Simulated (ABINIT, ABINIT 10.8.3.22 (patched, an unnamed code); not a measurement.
**How the form of the self-energy moves the gap of GaP (F-43m)**

Aim: compare treatments of exchange, screening and correlation for the gap of GaP (F-43m).

Calculated with ABINIT 10.8.3.22 (patched build); PBE and many-body steps on it, plane waves.

**What was measured.**

- Gap 2.25 ± 0.04 eV: optical gap from Tauc plot (fundamental, indirect); spectroscopic ellipsometry, Tauc-Lorentz fit and Tauc plot; 300 K; film (GaP layer on Si reference sample) on Si (“Assessment of GaPSb/Si tandem material association properties for photoelectrochemical cells”, 2020, arxiv:2002.02774).

Most raw output is cut from this account.

## Step 1: Set-up

Symmetry: F-43m, No. 216, cubic system. Conventional cell: a = 5.450 Å, b = 5.450 Å, c = 5.450 Å, α = 90.00°, β = 90.00°, γ = 90.00°. Nearest to Ga lie 4 P at 2.36 Å. Nearest to P lie 4 Ga at 2.36 Å. Farther neighbours are not listed.

The cell and positions come from the Crystallography Open Database and are kept as given unless a step says otherwise.

## Step 2: Empty states on the mesh, 4×4×4 mesh, 110 bands

This step: ABINIT 10.8.3.22 (patched build); DFT, PBE, plane waves, norm-conserving pseudopotentials.

The sums over transitions need many empty states on a uniform mesh; this step solves for them.

run.abi reads:

```
acell 3*1.0 Angstrom
rprim 
  0.000000000000 2.725250000000 2.725250000000
  2.725250000000 0.000000000000 2.725250000000
  2.725250000000 2.725250000000 0.000000000000
ntypat 2
znucl 31 15
natom 2
typat 1 2
xred 
  0.000000000000 0.000000000000 0.000000000000
  0.250000000000 0.250000000000 0.250000000000
pp_dirpath "pseudos"
pseudos "Ga.upf, P.upf"
ecut 36
ngkpt 4 4 4
nshiftk 1
shiftk 0 0 0
kptopt 1
chksymbreak 0
iscf -2
irdden 1
istwfk *1
nband 110
nbdbuf 10
tolwfr 1e-09
nstep 60
prtvol 0
indata_prefix "in"
outdata_prefix "out"
tmpdata_prefix "tmp"
```

Started as:

```bash
$ abinit run.abi > log
```

The job ended after 65 s (1 MPI rank of Arm Neoverse V1, shared host; peak memory 0.1 GiB).

Numbers from this step:

* gap: 1.653 eV
* k of the valence top: 0, 0, 0
* k of the conduction bottom: 0.5, 0.5, 0
* least direct gap: 1.817 eV
* k points computed: 8
* lowest point of the top converged band, above the valence top: 88.9157 eV

On this mesh the gap is 1.653 eV.

The density comes from a self-consistent run that is not shown.

## Step 3: Screening, 4×4×4 mesh, 46 bands, screening to 114.3 eV

The RPA dielectric matrix is built and inverted for each q.

This step: RPA screening on PBE, plane waves, norm-conserving pseudopotentials.

Edit run.abi of step 2 so:

```diff
@@ -20,10 +20,11 @@
 chksymbreak 0
-iscf -2
-irdden 1
 istwfk *1
-nband 110
-nbdbuf 10
-tolwfr 1e-09
-nstep 60
-prtvol 0
+occopt 1
+irdwfk 1
+optdriver 3
+nband 46
+ecuteps 4.2
+inclvkb 2
+awtr 1
+symchi 1
 indata_prefix "in"
```

Started as:

```bash
$ abinit run.abi > log
```

The job ended after 18 s (1 MPI rank; peak memory 0.17 GiB).

Numbers from this step:

| Quantity | Value |
| --- | --- |
| ε∞ with local fields, on this mesh, along the program's q direction | 17.98 |
| the same without local fields | 19.55 |
| plasma frequency | 24.76 eV |
| plane waves in the screening matrix | 113 |

Local fields lower ε∞ by 8 %. On a Γ-centred mesh this coarse the value itself is usually too large, while a short band sum pulls it down.

## Step 4: G0W0, Godby-Needs plasmon pole

The self-energy is evaluated for the states that the input lists, and the levels follow from it, in one-shot runs by the linearised quasiparticle equation.

This step: G0W0 on PBE, plane waves, norm-conserving pseudopotentials.

Edit run.abi of step 3 so:

```diff
@@ -23,8 +23,17 @@
 irdwfk 1
-optdriver 3
+optdriver 4
 nband 46
+gwcalctyp 0
+ecutsigx 36
+symsigma 1
+nkptgw 2
+kptgw 
+  0.0000000000 0.0000000000 0.0000000000
+  0.5000000000 0.5000000000 0.0000000000
+bdgw 
+  7 13
+  8 11
 ecuteps 4.2
-inclvkb 2
-awtr 1
-symchi 1
+irdscr 1
+ppmodel 1
 indata_prefix "in"
```

Started as:

```bash
$ abinit run.abi > log
```

Run time: 6.8 s. Hardware: 1 MPI rank; peak memory 0.18 GiB.

Numbers from this step:

```yaml
g0w0_gap_on_the_points_computed: 2.015 eV
starting_gap_on_the_mesh: 1.653 eV
k_of_the_valence_top: 0, 0, 0
k_of_the_conduction_bottom: 0.5, 0.5, 0
z_at_the_valence_top: 0.783
z_at_the_conduction_bottom: 0.807
least_direct_g0w0_gap_on_the_computed_points: 2.366 eV
```

The gap on the mesh goes from 1.65 eV to 2.02 eV, a correction of +0.36 eV.

## Step 5: G0W0, Engel-Farid plasmon pole

Edit run.abi of step 4 so:

```diff
@@ -37,3 +37,3 @@
 irdscr 1
-ppmodel 1
+ppmodel 4
 indata_prefix "in"
```

Started as:

```bash
$ abinit run.abi > log
```

Elapsed: 4.7 s, on 1 MPI rank; peak memory 0.18 GiB.

Numbers from this step:

```
G0W0 gap on the points computed              : 2.035 eV
starting gap on the mesh                     : 1.653 eV
k of the valence top                         : 0, 0, 0
k of the conduction bottom                   : 0.5, 0.5, 0
Z at the valence top                         : 0.794
Z at the conduction bottom                   : 0.818
least direct G0W0 gap on the computed points : 2.299 eV
```

Against G0W0 in ABINIT (4×4×4 mesh, 46 bands, screening to 114.3 eV, Godby-Needs plasmon pole), the gap moves by +0.020 eV.

## Step 6: G0W0, von der Linden-Horsch plasmon pole

Edit run.abi of step 5 so:

```diff
@@ -37,3 +37,3 @@
 irdscr 1
-ppmodel 4
+ppmodel 3
 indata_prefix "in"
```

Started as:

```bash
$ abinit run.abi > log
```

Wall time 4.6 s (1 MPI rank); peak memory 0.18 GiB.

This step gave:

| Quantity | Value |
| --- | --- |
| G0W0 gap on the points computed | 1.995 eV |
| starting gap on the mesh | 1.653 eV |
| k of the valence top | 0, 0, 0 |
| k of the conduction bottom | 0.5, 0.5, 0 |
| least direct G0W0 gap on the computed points | 2.370 eV |

Against G0W0 in ABINIT (4×4×4 mesh, 46 bands, screening to 114.3 eV, Godby-Needs plasmon pole), the gap moves by −0.020 eV.

## Step 7: One-shot COHSEX

This step: one-shot COHSEX on PBE, plane waves, norm-conserving pseudopotentials.

Edit run.abi of step 6 so:

```diff
@@ -25,3 +25,3 @@
 nband 46
-gwcalctyp 0
+gwcalctyp 7
 ecutsigx 36
@@ -37,3 +37,2 @@
 irdscr 1
-ppmodel 3
 indata_prefix "in"
```

Started as:

```bash
$ abinit run.abi > log
```

It took 3.3 s on 1 MPI rank; peak memory 0.18 GiB.

Numbers from this step:

```
quasiparticle gap on the points computed              : 2.626 eV
starting gap on the mesh                              : 1.653 eV
k of the valence top                                  : 0, 0, 0
k of the conduction bottom                            : 0.5, 0.5, 0
least direct quasiparticle gap on the computed points : 2.629 eV
```

Against G0W0 in ABINIT (4×4×4 mesh, 46 bands, screening to 114.3 eV, Godby-Needs plasmon pole), the gap moves by +0.611 eV.

## Step 8: One-shot Hartree-Fock

This step: one-shot Hartree-Fock on PBE, plane waves, norm-conserving pseudopotentials.

Edit run.abi of step 7 so:

```diff
@@ -24,4 +24,4 @@
 optdriver 4
-nband 46
-gwcalctyp 7
+nband 13
+gwcalctyp 5
 ecutsigx 36
@@ -35,4 +35,4 @@
   8 11
-ecuteps 4.2
-irdscr 1
+ixc_sigma 40
+fftgw 31
 indata_prefix "in"
```

Started as:

```bash
$ abinit run.abi > log
```

Wall time 3.1 s (1 MPI rank); peak memory 0.17 GiB.

This step gave:

```yaml
quasiparticle_gap_on_the_points_computed: 7.32 eV
starting_gap_on_the_mesh: 1.653 eV
k_of_the_valence_top: 0, 0, 0
k_of_the_conduction_bottom: 0.5, 0.5, 0
least_direct_quasiparticle_gap_on_the_computed_points: 8.03 eV
```

Against G0W0 in ABINIT (4×4×4 mesh, 46 bands, screening to 114.3 eV, Godby-Needs plasmon pole), the gap moves by +5.305 eV.

## Step 9: Screening, 4×4×4 mesh, 46 bands, screening to 114.3 eV

This step: RPA screening on PBE, plane waves, norm-conserving pseudopotentials.

Edit run.abi of step 8 so:

```diff
@@ -23,16 +23,14 @@
 irdwfk 1
-optdriver 4
-nband 13
-gwcalctyp 5
-ecutsigx 36
-symsigma 1
-nkptgw 2
-kptgw 
-  0.0000000000 0.0000000000 0.0000000000
-  0.5000000000 0.5000000000 0.0000000000
-bdgw 
-  7 13
-  8 11
-ixc_sigma 40
-fftgw 31
+optdriver 3
+nband 46
+ecuteps 4.2
+inclvkb 2
+awtr 1
+symchi 1
+gwcalctyp 2
+nfreqre 16
+freqremax 40 eV
+nfreqim 8
+spmeth 1
+nomegasf 120
 indata_prefix "in"
```

Started as:

```bash
$ abinit run.abi > log
```

Run time: 24 s. Hardware: 1 MPI rank; peak memory 0.2 GiB.

Numbers from this step:

```
ε∞ with local fields, on this mesh, along the program's q direction : 18.11
the same without local fields                                       : 19.70
plasma frequency                                                    : 24.76 eV
plane waves in the screening matrix                                 : 113
```

## Step 10: G0W0, contour deformation

This step: G0W0 on PBE, plane waves, norm-conserving pseudopotentials.

Edit run.abi of step 9 so:

```diff
@@ -23,14 +23,16 @@
 irdwfk 1
-optdriver 3
+optdriver 4
 nband 46
+gwcalctyp 2
+ecutsigx 36
+symsigma 1
+nkptgw 2
+kptgw 
+  0.0000000000 0.0000000000 0.0000000000
+  0.5000000000 0.5000000000 0.0000000000
+bdgw 
+  7 13
+  8 11
 ecuteps 4.2
-inclvkb 2
-awtr 1
-symchi 1
-gwcalctyp 2
-nfreqre 16
-freqremax 40 eV
-nfreqim 8
-spmeth 1
-nomegasf 120
+irdscr 1
 indata_prefix "in"
```

Started as:

```bash
$ abinit run.abi > log
```

Wall time 5.7 s (1 MPI rank); peak memory 0.21 GiB.

Numbers from this step:

| Item | Value |
| --- | --- |
| G0W0 gap on the points computed | 2.026 eV |
| starting gap on the mesh | 1.653 eV |
| k of the valence top | 0, 0, 0 |
| k of the conduction bottom | 0.5, 0.5, 0 |
| least direct G0W0 gap on the computed points | 2.324 eV |

Against G0W0 in ABINIT (4×4×4 mesh, 46 bands, screening to 114.3 eV, Godby-Needs plasmon pole), the gap moves by +0.011 eV.

## Step 11: Side by side

Times are wall times on 1 MPI rank of Arm Neoverse V1, shared host, good to a factor of about two. A run's time includes the screening step that it read.

| run | mesh | bands | screening cutoff (eV) | DFT gap (eV) | gap on the mesh (eV) | direct (eV) | ε∞ used | time |
| --- | --- | --- | --- | --- | --- | --- | --- | --- |
| G0W0, Godby-Needs plasmon pole | 4×4×4 | 46 | 114.3 | 1.653 | 2.015 | 2.366 | 17.98 | 25 s |
| G0W0, Engel-Farid plasmon pole | 4×4×4 | 46 | 114.3 | 1.653 | 2.035 | 2.299 | 17.98 | 23 s |
| G0W0, von der Linden-Horsch plasmon pole | 4×4×4 | 46 | 114.3 | 1.653 | 1.995 | 2.370 | 17.98 | 23 s |
| one-shot COHSEX | 4×4×4 | 46 | 114.3 | 1.653 | 2.626 | 2.629 | 17.98 | 21 s |
| one-shot Hartree-Fock | 4×4×4 | - | - | 1.653 | 7.320 | 8.030 | - | 3.1 s |
| G0W0, contour deformation | 4×4×4 | 46 | 114.3 | 1.653 | 2.026 | 2.324 | 18.11 | 30 s |

## Step 12: Results

| Quantity | Value |
| --- | --- |
| G0W0, Godby-Needs plasmon pole | 2.015 eV |
| G0W0, Engel-Farid plasmon pole | 2.035 eV |
| G0W0, von der Linden-Horsch plasmon pole | 1.995 eV |
| one-shot COHSEX | 2.626 eV |
| one-shot Hartree-Fock | 7.320 eV |
| G0W0, contour deformation | 2.026 eV |
| known limits | not at the basis limit; exchange with frozen shells missing; no spin-orbit coupling; coarse k mesh |

G0W0, Engel-Farid plasmon pole: +0.020 eV against G0W0, Godby-Needs plasmon pole. G0W0, von der Linden-Horsch plasmon pole: −0.020 eV against G0W0, Godby-Needs plasmon pole. One-shot COHSEX: +0.611 eV against G0W0, Godby-Needs plasmon pole. One-shot Hartree-Fock: +5.305 eV against G0W0, Godby-Needs plasmon pole. G0W0, contour deformation: +0.011 eV against G0W0, Godby-Needs plasmon pole. Bare exchange alone opens the gap to 7.32 eV; against G0W0, correlation takes back 5.30 eV. Static COHSEX lies above G0W0: it lacks the factor Z and overstates the Coulomb hole of the filled states. Against experiment, by G0W0, Godby-Needs plasmon pole: the gap of 2.02 eV lies −0.23 eV from the measured 2.25 ± 0.04 eV (indirect, 300 K, on Si, 2020). These are gaps on the mesh, at modest bands and cutoff. The calculation has static nuclei and no excitons; a measured gap holds zero-point and thermal motion, which mostly lowers it. Bands and cutoff are finite, so the gap is not at the basis limit. The miss can reach some tenths of an eV and take either sign; the mesh is an error of its own. In the G0W0 runs levels were corrected at 2 k points alone, so a gap called «on the mesh» is the least over those, and an edge elsewhere would be missed. A denser mesh or path gives a starting gap of 1.59 eV: the GW mesh misses a band edge, so its gaps are not the fundamental one. The 4×4×4 mesh is coarse for this cell, which bears on the long-range parts of exchange and screening. The norm-conserving file of at least one element keeps a d shell over frozen s and p shells of the same row. Exchange with those shells is missing from the self-energy, an error of 0.3 to 0.9 eV in cases checked, whose sign depends on which edge lies on those atoms. The many-body steps are scalar-relativistic: spin-orbit coupling is not in them.

[Paths, hosts, dates, memory and timing lines, banners, echoed tables and standing remarks are left out of the program output.]

[Logs are printed without paths, hosts, clocks, repeated set-up lines and the standing remarks that a program may print on its own settings, such as how far it seeks lower states.]

[Runs of the session that timed out or met a known fault of the program may be left out.]

[Hosts, paths, dates, database ids (printed as entryN), source tags and the programs' standing remarks are cut or masked in the printed files.]

[G0W0 gaps are taken among the corrected bands and points alone; a level outside them can change the order at an edge.]

[Where the unnamed code stands beside ABINIT at settings called matched, ABINIT's density can come from a denser mesh and the files from another edition; pairs whose starting gaps differed by over 0.03 eV were left out, so agreement reads better than it is.]
